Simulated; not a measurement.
# V_Cs in CsHgF3 (Pm-3m), charge 0, part 2 of 2

Aim: the structure, spin and electronic states of V_Cs in CsHgF3 (Pm-3m) with charge 0. The model is a cell of 40 host atoms with 1 Cs taken out.

Plane-wave PAW DFT, PBEsol and LDA; relaxation and single points of a defect supercell.

So far. Step 4 (Levels and charges at this geometry): The largest moments in the atoms' spheres: Hg17 0.06, Hg36 0.06, Hg27 0.06, Hg7 0.06, F14 0.04, F34 0.04 μB. Step 5 (Single point on the relaxed structure, LDA): The largest moments in the atoms' spheres: Hg27 0.07, Hg36 0.07, Hg7 0.07, Hg17 0.07, F30 0.04, F18 0.04 μB.

### Step 5. Single point on the relaxed structure, LDA (continued)

Spin density in the ac plane at fractional y = 0.500, through the centre, with atoms of Cs and F within 0.45 Å of it.

Ten even steps from '_' (-0.05 × 1e-2 e/Å³) to '@' (5.49 × 1e-2 e/Å³), each cell a mean:
```
____________________________________________________
____________________________________________________
____________________________________________________
____________________________________________________
____________..________________________....__________
__________::@@..______________________**##__________
____________..________________________....__________
____________________________________________________
____________________________________________________
____________________________________________________
____________________________________________________
____________________________________________________
____________________________________________________
____________________________________________________
____________________________________________________
____________________________________________________
____________________________________________________
____________::________________________..::__________
__________..::________________________..::__________
____________________________________________________
____________________________________________________
____________________________________________________
____________________________________________________
____________________________________________________
```
Columns run along a (9.1 Å), rows up along c (9.1 Å). Atoms in or near the plane, at fractional coordinates: Cs at (0.00, 0.99), F at (0.24, 0.24), Cs at (0.00, 0.51), F at (0.24, 0.76), Cs at (0.50, 0.99), F at (0.76, 0.24), F at (0.76, 0.76).

### Step 6. A twin run

The same structure is run with another model, to see what that does to the forces and levels; the change is named below.

Input file q0_M1.try1/input.yaml:

```yaml
crystal:
  lattice:
    - [9.1429157, 0.0, 0.0]
    - [0.0, 9.1429157, 0.0]
    - [0.0, 0.0, 9.1429157]
  atoms:
    - { symbol: Cs, position: [-0.00102562, -0.00064081, -0.00756049] }
    - { symbol: Hg, position: [0.24977745, 0.25227265, 0.25209784] }
[... 6 atom lines left out ...]
    - { symbol: F, position: [0.23509062, 0.23914712, 0.50616977] }
[... 5 atom lines left out ...]
    - { symbol: F, position: [0.23886256, 0.47822508, 0.2410002] }
[... 3 atom lines left out ...]
    - { symbol: F, position: [0.23892574, 0.76300075, 0.506579] }
    - { symbol: F, position: [0.23828258, 0.49899547, 0.75985378] }
[... 2 atom lines left out ...]
    - { symbol: F, position: [0.51991505, 0.23928875, 0.24077287] }
[... 4 atom lines left out ...]
    - { symbol: F, position: [0.49912269, 0.23865162, 0.75977788] }
    - { symbol: F, position: [0.75893498, 0.23541679, 0.50610712] }
[... 3 atom lines left out ...]
    - { symbol: F, position: [0.47773672, 0.75906081, 0.24111324] }
[... 1 atom line left out ...]
    - { symbol: F, position: [0.75918962, 0.52023791, 0.24094304] }
[... 1 atom line left out ...]
    - { symbol: F, position: [0.49909708, 0.75984054, 0.75978073] }
    - { symbol: F, position: [0.76281839, 0.75936471, 0.50616767] }
    - { symbol: F, position: [0.75955315, 0.49925935, 0.75975517] }
  host:
    repeats: [2, 2, 2]
    atoms:
      - { symbol: Cs, position: [0.0, 0.0, 0.0] }
      - { symbol: Hg, position: [0.5, 0.5, 0.5] }
      - { symbol: F, position: [0.0, 0.5, 0.5] }
      - { symbol: F, position: [0.5, 0.5, 0.0] }
      - { symbol: F, position: [0.5, 0.0, 0.5] }
basis:
  ecutwfc: 420
  xc_grid: 2
hamiltonian:
  xc: lda
kpoints:
  mp_grid: { grid: [1, 1, 1] }
magnetization:
  spin_polarized: true
  initial_magnetization: 1
  spin_locking: { lock_magnetization: hard }
scf:
  occupations: { method: fermi_dirac, width: 0.01 }
  max_iter: 60
output:
  forces: true
  eigenvalues: true
  charged_corrections:
    epsilon: 3.33
    static_epsilon: 15.26
    defect_position: [0.5, 0.5, 0.5]
```

Run with:

```console
$ dft run input.yaml --threads 4 --pin off --max-ram 6594MiB --backend cpu --events-out ev --progress --plain --runs-dir out
```

Elapsed: 27 s, on 4 threads of Arm Neoverse V2, shared host; peak memory 1.2 GiB.

The change under test: hamiltonian.xc = "lda" (was "pbesol"). Keys that steer the run, such as step limits, occupations and the start, can differ too, as the input shows.

With another functional, other potentials or another cell content the total energies don't compare. The largest force component is 0.148 eV/Å.

From the caveats of place-levels on the PBEsol run of this state at a 2×2×2 shifted mesh, each cut to its opening words:

- charge 0 (1 μB): a band-filling correction moves a carrier to the host's band edge, which changes its energy by -0.244 eV
- charge 0 (1 μB): its alignment with the host at atomic sites is doubtful: the mean over the far sites moves by -0.0975 eV from their farther parts to their nearer, more than [...]
- charge 0 (1 μB): the far atoms show a dipole or second moment of the defect's charge, for which the correction takes or leaves out 1.073 eV: further moments aren't read, and [...]

The largest force, 0.15 eV/Å, shows that the atoms would still move at this level, mesh and basis.

### Step 7. Summary of results

| Property | Result |
| --- | --- |
| charge | 0 |
| total moment | 1.00 μB, locked in the input |
| energy gained in the first finished relaxation of this state as set up | 1.07 eV, from the randomly displaced start |
| largest displacement from the ideal sites (PBEsol) | 0.24 Å |
| atoms nearest to the centre (PBEsol) | F 3.35, F 3.36, F 3.36, F 3.36, F 3.37, F 3.37, F 3.37, F 3.37, F 3.38, F 3.39, F 3.39, F 3.40 Å |
| states at the filling edge (PBEsol, 2×2×2 shifted mesh) | filled in part |
| largest moment in an atom's sphere (PBEsol, 2×2×2 shifted mesh) | 0.06 μB on Hg17; 3 others come within a tenth of that |
| states at the filling edge (LDA, zone centre alone) | filled in part |
| largest moment in an atom's sphere (LDA, zone centre alone) | 0.07 μB on Hg27; 3 others come within a tenth of that |

**Reading.** At charge 0 the cell relaxes by 1.07 eV from its start (a figure that depends in part on that start) in its first finished relaxation; after the last one (PBEsol) atoms stand up to 0.24 Å from the ideal sites. place-levels (PBEsol) holds charge 0 at 1 μB, and puts (+1/0) at 0.00 eV (with band filling) and (0/−1) at 0.00 eV (with band filling) above the valence top, with a gap of 0.53 eV. The energy fell by 1.069 eV from the randomly displaced start; against the sites as typed, F13 ends farthest off, by 0.24 Å, once the mean shift is taken out. Under PBEsol at a 2×2×2 shifted mesh the largest force component on this structure is 0.11 eV/Å, so it isn't at rest in these settings. Under PBEsol at a 2×2×2 shifted mesh, some levels at the filling edge are filled in part, under a smearing of 0.01 eV. Under PBEsol at a 2×2×2 shifted mesh, the place-levels run that reads this state adds a band-filling term of -0.24 eV, which it does where it finds carriers beyond a band edge of the host. Under PBEsol the spin or a carrier reads as spread out; as far as it is, those hyperfine couplings shrink as the cell grows and aren't those of a centre alone. Under LDA at the zone centre alone, some levels at the filling edge are filled in part, under a smearing of 0.01 eV. Fixed occupations did not converge here, and a width of 0.01 eV did. Keep in mind (PBEsol results): PBEsol makes the gap too small and tends to spread out bound carriers; spin–orbit coupling, which can matter with heavy atoms, is left out; force components of up to 0.11 eV/Å remain in a run at the final settings.

[Logs are printed without paths, hosts, clocks, repeated set-up lines and the standing remarks that a program may print on its own settings, such as how far it seeks lower states.]

[Hosts, paths, dates, database ids (printed as entryN), source tags and the programs' standing remarks are cut or masked in the printed files.]

[A defect's name tells the site on which it was built; relaxed atoms can leave that site.]

[For some hosts the program warned that the k-mesh of the response run may be too coarse for force constants and the static dielectric constant; such warnings are not shown here.]
